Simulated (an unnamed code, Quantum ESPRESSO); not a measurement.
**LiCl (P6_3mc): zone-centre phonons**

Aim: the zone-centre modes of LiCl (P6_3mc).

Main program and level: Quantum ESPRESSO 7.5; DFT LDA, scalar-relativistic, plane waves, GBRV ultrasoft pseudopotentials.

This is a report of a sequence of runs, with most program output left out.

### Step 1. The structure

The structure is hexagonal, space group P6_3mc (No. 186). The conventional cell has a = 3.925 Å, b = 3.925 Å, c = 6.357 Å, α = 90.00°, β = 90.00°, γ = 120.00°. Li has 4 Cl at 2.40 Å nearest. Nearest to Cl lie 4 Li at 2.40 Å. Farther neighbours and most contacts between anions are not listed.

### Step 2. A probe with smearing

Before anything dear is run, a loose run with smearing shows whether this is a metal and how far the cell is from rest.

probe.in

```
&CONTROL
  calculation = 'scf'
  prefix      = 'x'
  outdir      = './tmp'
  pseudo_dir  = './pseudo'
  tprnfor     = .true.
  tstress     = .true.
  verbosity   = 'high'
/
&SYSTEM
  ibrav       = 0
  nat         = 4
  ntyp        = 2
  ecutwfc     = 45.0
  ecutrho     = 270.0
  occupations = 'smearing'
  smearing    = 'gaussian'
  degauss     = 0.01
/
&ELECTRONS
  conv_thr         = 1.0d-07
  mixing_beta      = 0.7
  electron_maxstep = 100
/
ATOMIC_SPECIES
 Li      6.9400  Li.upf
 Cl     35.4500  Cl.upf
CELL_PARAMETERS angstrom
     3.924882210    0.000000000    0.000000000
    -1.962441100    3.399047700    0.000000000
     0.000000000    0.000000000    6.357161000
ATOMIC_POSITIONS crystal
 Li     0.666666670   0.333333330   0.876017000
 Li     0.333333330   0.666666670   0.376017000
 Cl     0.666666670   0.333333330   0.498984000
 Cl     0.333333330   0.666666670   0.998984000
K_POINTS automatic
 6 6 4 0 0 0
```

The run is started by

```sh
> OMP_NUM_THREADS=1 mpirun -n 4 pw.x -nk 4 -in probe.in > probe.out
```

Numbers from this step:

```yaml
volume_per_atom: 21.20 Å³
pressure: -2.730 GPa
gap_on_the_k_mesh: 5.514 eV
```

A gap of 5.5 eV opens on this mesh, so the crystal is taken as an insulator; the start stands at -2.7 GPa.

### Step 3. Relaxation

Frequencies change by per cents with a per cent of volume, so the structure is first brought to rest at this level of theory.

relax.in

```
&CONTROL
  calculation   = 'vc-relax'
  prefix        = 'x'
  outdir        = './tmp'
  pseudo_dir    = './pseudo'
  tprnfor       = .true.
  tstress       = .true.
  forc_conv_thr = 2.0d-05
  etot_conv_thr = 1.0d-07
  nstep         = 40
/
&SYSTEM
  ibrav       = 0
  nat         = 4
  ntyp        = 2
  ecutwfc     = 45.0
  ecutrho     = 270.0
  occupations = 'fixed'
  nbnd        = 12
/
&ELECTRONS
  conv_thr         = 1.0d-11
  mixing_beta      = 0.7
  electron_maxstep = 100
/
&IONS
/
&CELL
  press_conv_thr = 0.1
/
ATOMIC_SPECIES
 Li      6.9400  Li.upf
 Cl     35.4500  Cl.upf
CELL_PARAMETERS angstrom
     3.924882210    0.000000000    0.000000000
    -1.962441100    3.399047700    0.000000000
     0.000000000    0.000000000    6.357161000
ATOMIC_POSITIONS crystal
 Li     0.666666670   0.333333330   0.876017000
 Li     0.333333330   0.666666670   0.376017000
 Cl     0.666666670   0.333333330   0.498984000
 Cl     0.333333330   0.666666670   0.998984000
K_POINTS automatic
 6 6 4 0 0 0
```

The run is started by

```sh
> OMP_NUM_THREADS=1 mpirun -n 4 pw.x -nk 4 -in relax.in > relax.out
```

The steps of the relaxation:

```tsv
step	energy less that of the first step (eV)	largest force (eV/Å)	pressure (GPa)	volume (Å³)
1	0.0000	0.0157	-2.73	84.81
2	-0.0190	0.0156	-2.47	83.64
3	-0.0436	0.0153	-2.06	81.90
4	-0.0707	0.0148	-1.35	79.35
5	-0.0875	0.0142	-0.06	75.66
6	-0.0876	0.0137	0.01	75.48
7	-0.0876	0.0130	0.03	75.44
8	-0.0877	0.0121	0.04	75.41
9	-0.0878	0.0106	0.05	75.39
10	-0.0879	0.0083	0.06	75.37
11	-0.0881	0.0050	0.05	75.37
12	-0.0883	0.0007	0.04	75.40
13	-0.0884	0.0033	0.02	75.45
14	-0.0884	0.0031	0.01	75.47
15	-0.0884	0.0018	0.00	75.50
16	-0.0884	0.0009	-0.01	75.51
17	-0.0884	0.0002	0.00	75.50
18	-0.0874	0.0001	0.00	75.50
```

```tsv
conventional cell, symmetrised	before	after	change
a (Å)	3.925	3.800	-3.2 %
b (Å)	3.925	3.800	-3.2 %
c (Å)	6.357	6.037	-5.0 %
volume (Å³/atom)	21.20	18.88	-11.0 %
```

The atoms that moved most (Å, as changes of fractional coordinates times the final cell):

```tsv
atom	dx	dy	dz	length
Li2	0.000	0.000	0.018	0.018
Cl4	0.000	0.000	-0.018	0.018
Cl3	0.000	0.000	-0.018	0.018
Li1	0.000	0.000	0.018	0.018
```

The last row of the table of steps is pw.x's closing run on a basis chosen anew for the final cell, so its energy can jump.

Numbers from this step:

```yaml
volume_per_atom: 18.88 Å³
pressure: 0.001 GPa
gap_on_the_k_mesh: 5.852 eV
```

The volume changes by -11.0 % from the cell with which this run began.

### Step 4. Ground state

Perturbation theory inherits every error of the wavefunctions, so the threshold is set near the limit of the arithmetic. With a gap, occupations are fixed, which also allows the response to an electric field.

scf.in

```
&CONTROL
  calculation = 'scf'
  prefix      = 'x'
  outdir      = './tmp'
  pseudo_dir  = './pseudo'
  tprnfor     = .true.
  tstress     = .true.
/
&SYSTEM
  ibrav       = 0
  nat         = 4
  ntyp        = 2
  ecutwfc     = 45.0
  ecutrho     = 270.0
  occupations = 'fixed'
  nbnd        = 12
/
&ELECTRONS
  conv_thr         = 1.0d-12
  mixing_beta      = 0.7
  electron_maxstep = 100
/
ATOMIC_SPECIES
 Li      6.9400  Li.upf
 Cl     35.4500  Cl.upf
CELL_PARAMETERS angstrom
     3.800186527    0.000000000    0.000000000
    -1.900093261    3.291058073    0.000000000
     0.000000000    0.000000000    6.036912682
ATOMIC_POSITIONS crystal
 Li     0.666666667   0.333333333   0.878982592
 Li     0.333333333   0.666666667   0.378982592
 Cl     0.666666667   0.333333333   0.496018408
 Cl     0.333333333   0.666666667   0.996018408
K_POINTS automatic
 6 6 4 0 0 0
```

The run is started by

```sh
> OMP_NUM_THREADS=1 mpirun -n 4 pw.x -nk 4 -in scf.in > scf.out
```

The cell stands at 0.001 GPa, close enough for phonons.

### Step 5. Linear response at Γ

At q = 0 one unit cell holds all displacements; symmetry groups them into irreducible representations that are solved one by one. The response to a field gives ε∞ and the Born charges, which polar modes need.

ph.in

```
phonons
&INPUTPH
  prefix = 'x'
  outdir = './tmp'
  fildyn = 'g.dyn'
  tr2_ph = 1.0d-18
  epsil  = .true.
/
0.000000000 0.000000000 0.000000000
```

The run is started by

```sh
> OMP_NUM_THREADS=1 mpirun -n 4 ph.x -nk 4 -in ph.in > ph.out
```

Numbers from this step:

```
miss of the charge sum rule                                       : 0.01486 e
largest acoustic frequency at the zone centre before the sum rule : -14.12 cm⁻¹
highest optical zone-centre mode (no LO-TO term)                  : 391.2 cm⁻¹
lowest optical zone-centre mode                                   : 68.85 cm⁻¹
mean high-frequency dielectric constant                           : 2.636
largest Born charge in size (third of the trace)                  : 0.9957 e
```

Optical modes; normalised displacements of the dynamical-matrix file. Modes at Γ, with each element's share of the kinetic energy:

```tsv
mode	frequency (cm⁻¹)	symmetry	Li %	Cl %
1	68.9	E2	16	84
2	68.9	E2	16	84
3	191.0	B1	2	98
4	339.4	A1	83	17
5	359.7	E2	84	16
6	359.7	E2	84	16
7	363.1	E1	83	17
8	363.1	E1	83	17
9	391.2	B1	98	2
```

Displacements in mode 1 (68.9 cm⁻¹), the largest set to 1:
```
Li1  0.55  0.98  0.00
Li2 -0.55 -0.98  0.00
Cl3 -0.57 -1.00  0.00
Cl4  0.57  1.00  0.00
```

Displacements in mode 9 (391.2 cm⁻¹), the largest set to 1:
```
Li1  0.00  0.00  1.00
Li2  0.00  0.00 -1.00
Cl3  0.00  0.00 -0.06
Cl4  0.00  0.00  0.06
```

Born charge (rows field, columns displacement), before the sum rule (e), principal values of the symmetric part by kind of site:

```tsv
atom	atoms with these values	low	middle	high	mean
Li1	2	0.98	0.98	1.00	0.99
Cl3	2	-1.01	-0.99	-0.99	-1.00
```

In full for Cl3:

```
-0.99  0.00  0.00
 0.00 -0.99  0.00
 0.00  0.00 -1.01
```

High-frequency dielectric tensor:

```
2.62 0.00 0.00
0.00 2.62 0.00
0.00 0.00 2.66
```

The acoustic modes at Γ come out as far as 14.1 cm⁻¹ from zero, where they should vanish, a sizeable error of basis and grid; the Born charges miss their sum rule by 0.015 e, which is good.

### Step 6. Zone-centre analysis

A rigid shift of the crystal must cost nothing, but grids and finite bases break this; the acoustic sum rule is imposed before the matrix is diagonalised again. With Born charges the intensities follow, and the static dielectric tensor.

dynmat.in

```
&INPUT
  fildyn = 'g.dyn'
  asr    = 'simple'
  lperm  = .true.
/
```

The run is started by

```sh
> dynmat.x -in dynmat.in > dynmat.out
```

This step gave:

| Item | Value |
| --- | --- |
| highest optical zone-centre mode (no LO-TO term) | 392.4 cm⁻¹ |
| lowest optical zone-centre mode | 70.2 cm⁻¹ |
| mean static dielectric constant | 4.384 |

Zone-centre frequencies as printed; negative means imaginary. Modes:

```tsv
mode	frequency (cm⁻¹)
1	0
2	0
3	0
4	70.2
5	70.2
6	191.2
7	340.6
8	360.9
9	360.9
10	364.2
11	364.2
12	392.4
```

Degenerate modes summed, no LO-TO term. Lines of the infrared spectrum (strongest = 100):

```tsv
position (cm⁻¹)	lines merged	label	IR intensity, relative
70	2	E2	0.0
191	1	B1	0.0
341	1	A1	52
361	2	E2	0.0
364	2	E1	100
392	1	B1	0.0
```

Static dielectric tensor (ions relaxed, fixed cell):

```
4.26 0.00 0.00
0.00 4.26 0.00
0.00 0.00 4.63
```

The rule also moves an optical mode by 1.4 cm⁻¹.

### Step 7. Sum rules set otherwise (asr no)

Without the rule the raw error of the acoustic modes shows.

dynmat.in

```
&INPUT
  fildyn = 'g.dyn'
  asr    = 'no'
  lperm  = .true.
/
```

The run is started by

```sh
> dynmat.x -in dynmat.in > dynmat.out
```

This step gave:

* highest optical zone-centre mode (no LO-TO term): 391.2 cm⁻¹
* lowest optical zone-centre mode: 68.85 cm⁻¹
* mean static dielectric constant: 4.387

Zone-centre frequencies as printed; negative means imaginary. Modes:

```tsv
mode	frequency (cm⁻¹)
1	-14.12
2	-13.95
3	-13.95
4	68.85
5	68.85
6	191
7	339.4
8	359.7
9	359.7
10	363.1
11	363.1
12	391.2
```

Against the first rule no mode moves by more than 14.2 cm⁻¹.

### Step 8. Sum rules set otherwise: a sum rule for molecules or wires on a crystal

This rule also removes rotations, which suits wires and not a crystal; it is tried to see the harm.

dynmat.in

```
&INPUT
  fildyn = 'g.dyn'
  asr    = 'one-dim'
  lperm  = .true.
/
```

The run is started by

```sh
> dynmat.x -in dynmat.in > dynmat.out
```

The run ended normally, but on settings that are not sound.

The fault: a sum rule for molecules or wires on a crystal; 1 optical mode is projected out to zero frequency, as if it were a rotation.

For a crystal the rule has to be 'simple' or 'crystal'.

Zone-centre frequencies as printed; negative means imaginary. Modes:

```tsv
mode	frequency (cm⁻¹)
1	0
2	0
3	0
4	0
5	68.85
6	93.11
7	191
8	340
9	359.7
10	363.7
11	363.7
12	391.2
```

### Step 9. Modes along a direction of q (1 0 0)

A longitudinal polar mode sets up a macroscopic field that stiffens it; the term hangs on the direction from which q goes to zero.

dynmat.in

```
&INPUT
  fildyn = 'g.dyn'
  asr    = 'simple'
  q(1)   = 1.0
  q(2)   = 0.0
  q(3)   = 0.0
/
```

The run is started by

```sh
> dynmat.x -in dynmat.in > dynmat.out
```

This step gave:

```
highest mode moved by the LO-TO term : 464.4 cm⁻¹
```

Zone-centre frequencies as printed; negative means imaginary. Modes:

```tsv
mode	frequency (cm⁻¹)
1	0
2	0
3	0
4	70.2
5	70.2
6	191.2
7	340.6
8	360.9
9	360.9
10	364.2
11	392.4
12	464.4
```

The field moves one mode, from 364 to 464 cm⁻¹; the others stay.

### Step 10. Modes along a direction of q (0 0 1)

dynmat.in

```
&INPUT
  fildyn = 'g.dyn'
  asr    = 'simple'
  q(1)   = 0.0
  q(2)   = 0.0
  q(3)   = 1.0
/
```

The run is started by

```sh
> dynmat.x -in dynmat.in > dynmat.out
```

Numbers from this step:

| Item | Value |
| --- | --- |
| highest mode moved by the LO-TO term | 449.0 cm⁻¹ |

Zone-centre frequencies as printed; negative means imaginary. Modes:

```tsv
mode	frequency (cm⁻¹)
1	0
2	0
3	0
4	70.2
5	70.2
6	191.2
7	360.9
8	360.9
9	364.2
10	364.2
11	392.4
12	449
```

The field moves one mode, from 341 to 449 cm⁻¹; the others stay.

### Step 11. Modes along a direction of q (1 1 1)

dynmat.in

```
&INPUT
  fildyn = 'g.dyn'
  asr    = 'simple'
  q(1)   = 1.0
  q(2)   = 1.0
  q(3)   = 1.0
/
```

The run is started by

```sh
> dynmat.x -in dynmat.in > dynmat.out
```

Read from the output:

* highest mode moved by the LO-TO term: 459.9 cm⁻¹

Zone-centre frequencies as printed; negative means imaginary. Modes:

```tsv
mode	frequency (cm⁻¹)
1	0
2	0
3	0
4	70.2
5	70.2
6	191.2
7	347.9
8	360.9
9	360.9
10	364.2
11	392.4
12	459.9
```

The field moves 2 modes; the highest of them now lies at 460 cm⁻¹, where the highest that moved away lay at 364.

### Step 12. Cross-check with the unnamed code

The same cell goes through another code, with its own cutoff. The potentials differ. Its k mesh is centred on Γ.

This step: DFT LDA, scalar-relativistic, plane waves, PseudoDojo norm-conserving pseudopotentials (unnamed code).

input.yaml

```yaml
crystal:
  lattice:
    - [3.8001865272, 0.0, 0.0]
    - [-1.9000932611, 3.2910580731, 0.0]
    - [0.0, 0.0, 6.036912682]
  atoms:
    - { symbol: Li, position: [0.6666666667, 0.3333333333, 0.8789825918] }
    - { symbol: Li, position: [0.3333333333, 0.6666666667, 0.3789825918] }
    - { symbol: Cl, position: [0.6666666667, 0.3333333333, 0.4960184082] }
    - { symbol: Cl, position: [0.3333333333, 0.6666666667, 0.9960184082] }
kpoints:
  mp_grid: { grid: [6, 6, 4] }
hamiltonian:
  xc: lda
  pseudopotentials: { kind: nc, accuracy: standard }
scf:
  occupations: { method: fixed }
output:
  eigenvalues: true
phonons:
  method: dfpt
  dielectric: true
  rigid_motions: translations
```

The run is started by

```sh
> dft run input.yaml --threads 4 --pin off --max-ram 8192MiB --backend cpu --events-out ev --progress --plain --runs-dir out
```

It took 33 s on 4 threads; peak memory 1.1 GiB.

Read from the output:

- gap on the k-mesh: 5.857 eV
- sum-rule residual before enforcement: 3.34e-5 eV/Å²
- miss of the charge sum rule: 0.001030 e
- estimated error of the dielectric tensor: 0.005093
- estimated error of the Born charges: 0.007772 e
- highest optical zone-centre mode (no LO-TO term): 391.9 cm⁻¹
- lowest optical zone-centre mode: 70.35 cm⁻¹
- mean high-frequency dielectric constant: 2.632
- largest Born charge in size (third of the trace): 0.9943 e
- mean static dielectric constant: 4.395
- highest mode moved by the LO-TO term: 464.4 cm⁻¹

Transverse modes. Infrared lines, with heights relative to the strongest:

```tsv
position (cm⁻¹)	label	IR intensity ((D/Å)²/amu), degenerate modes summed, relative
70	E2	0.0
191	B1	0.0
340	A1	52
360	E2	0.0
364	E1	100
392	B1	0.0
```

### Step 13. Side by side: QE GBRV and the unnamed code, PseudoDojo

Numbers from this step:

* root-mean-square difference: 0.55 cm⁻¹
* largest difference: 0.75 cm⁻¹

Frequencies side by side, by row:

```tsv
q (reciprocal lattice)	mode	QE GBRV (cm⁻¹)	unnamed code, PseudoDojo (cm⁻¹)
0 0 0	1	0	0
0 0 0	2	0	0
0 0 0	3	0	0
0 0 0	4	70.2	70.35
0 0 0	5	70.2	70.35
0 0 0	6	191.2	191.2
0 0 0	7	340.6	339.9
0 0 0	8	360.9	360.1
0 0 0	9	360.9	360.1
0 0 0	10	364.2	363.5
0 0 0	11	364.2	363.5
0 0 0	12	392.4	391.9
```

The two runs side by side. Further quantities:

```tsv
quantity	QE GBRV	unnamed code, PseudoDojo
mean ε∞	2.636	2.632
largest Born charge in size (e; the first before, the second after the charge sum rule)	0.996	0.994
```

At the zone centre the largest difference (acoustic modes at Γ apart) is 0.2 % of the highest mode.

### Step 14. What came out

```json
{
  "space group after relaxation": "P6_3mc",
  "volume per atom": "18.9 Å³",
  "gap on the k-mesh": "5.85 eV",
  "highest optical zone-centre mode (no LO-TO term)": "392.4 cm⁻¹",
  "lowest optical zone-centre mode": "70.2 cm⁻¹",
  "highest mode moved by the LO-TO term": "464.4 cm⁻¹",
  "mean high-frequency dielectric constant": "2.64",
  "largest Born charge in size (third of the trace)": "0.996 e",
  "mean static dielectric constant": "4.38",
  "imaginary optical modes at the zone centre (no q mesh in this session)": "none",
  "largest difference from the unnamed code, PseudoDojo": "0.75 cm⁻¹"
}
```

In words: At the LDA level the optical modes of LiCl (P6_3mc) at the zone centre (no LO-TO term) run from 70 to 392 cm⁻¹. Along the directions run, the highest mode that the macroscopic field moves lies at 464 cm⁻¹. Lattice motion raises the mean dielectric constant from 2.636 to 4.384. The Born charge of Li is 0.9885 e against a formal charge of +1, close to the ionic value. Of the 9 optical modes, 4 are Raman active alone, 2 are silent and 3 are both infrared and Raman active. QE GBRV and the unnamed code, PseudoDojo agree to 0.75 cm⁻¹ (0.2 % of the highest mode compared) on all solved modes but the acoustic ones at Γ, without the LO-TO term. These are harmonic frequencies at zero temperature: anharmonic shifts and linewidths and thermal expansion are left out. The LDA runs differ in the fit of the correlation energy, Perdew-Zunger in some and Perdew-Wang in others. The structure comes from a database and need not be the phase that is stable at ambient conditions.

[Host names and launcher messages were left out of these logs when they were recorded.]

[Logs are printed without paths, hosts, clocks, repeated set-up lines and the standing remarks that a program may print on its own settings, such as how far it seeks lower states.]

[Hosts, paths, dates, database ids (printed as entryN), source tags and the programs' standing remarks are cut or masked in the printed files.]
